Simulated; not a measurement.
# NbC (Niobocarbide, Fm-3m): optical mode 1 T1u, doublet against strain, fitted and tested on a withheld row

System: NbC (Niobocarbide, Fm-3m), 1 C and 1 Nb in the cell. From the study “NbC (Niobocarbide, Fm-3m): modes against biaxial strain in the (111) plane”.

Method: DFT LDA, scalar-relativistic, plane waves, PAW; PAW set soft_1. Settings shared by all rows: cutoff 420 eV. These are harmonic frequencies at zero temperature: anharmonic shifts, linewidths and thermal expansion are left out. The runs are without spin polarisation, although the cell has an odd electron count. The PAW files were made for PBE; the program adapts parts of them to the functional of the run, but their partial waves stay those of PBE, an approximation that was not tested in this session. Only the zone centre was solved, so an instability at another wavevector cannot show here.

Optical modes are counted from below at rest and tracked from member to member by their patterns, and modes that stay within 0.3 cm⁻¹ of each other stand once; labels, where given, are those at rest; the edges not held and the atoms are relaxed in each cell; all runs use 16×16×16 k points and Methfessel-Paxton smearing of 0.2 eV.

Results; the value marked ? is withheld:

```
strain (%)  optical mode 1 T1u, doublet (cm⁻¹)
        -4                               603.0
        -3                               592.8
        -2                               581.0
        -1                               568.2
         0                                   ?
         1                               539.9
         2                               523.9
         3                               506.8
         4                               489.4
```

**Question.** Choose a law, fit it, and give the withheld optical mode 1 T1u, doublet (strain = 0 %).

**Law.** A mode that keeps its pattern shifts smoothly with strain, linearly at first; a cubic holds the slope and its change. In symbols, ω = c0 + c1 x + c2 x² + c3 x³, x in %, with optical mode 1 T1u, doublet in cm⁻¹.

**Fit.** Least squares on 8 rows gives c0 = 554.549, c1 = -14.334, c2 = -0.52326 and c3 = 0.0072391.

| strain (%) | computed | fit | computed − fit |
| --- | --- | --- | --- |
| -4 | 603.0 | 603.05 | -0.05 |
| -3 | 592.8 | 592.65 | 0.15 |
| -2 | 581.0 | 581.07 | -0.07 |
| -1 | 568.2 | 568.35 | -0.15 |
| 1 | 539.9 | 539.70 | 0.20 |
| 2 | 523.9 | 523.85 | 0.05 |
| 3 | 506.8 | 507.03 | -0.23 |
| 4 | 489.4 | 489.30 | 0.10 |

At zero strain the mode shifts by -14.3 cm⁻¹, or -2.58 %, for each percent of strain.

**Prediction.** At strain = 0 % the law predicts 554.55 cm⁻¹. The computed value is 554.6 cm⁻¹, within one unit of its last digit of the prediction. The row lies between fitted rows, so this is an interpolation. The miss is of the size of the rounding of the printed values.

Wall times in the study that this comes from, which may hold more runs than are used here (LDA, NbC, 2 atoms, cutoff 420 eV), all on 4 threads of Arm Neoverse V1, shared host:

| run | k-mesh | runs | wall time |
| --- | --- | --- | --- |
| cell relaxation | 8×8×8 | 1 | 1.3 s |
| cell relaxation | 16×16×16 | 10 | 2.8 to 17 s each |
| DFPT phonons | 16×16×16 | 9 | 8.9 to 28 s each |

[Logs are printed without paths, hosts, clocks, repeated set-up lines and the standing remarks that a program may print on its own settings, such as how far it seeks lower states.]

[Hosts, paths, dates, database ids (printed as entryN), source tags and the programs' standing remarks are cut or masked in the printed files.]
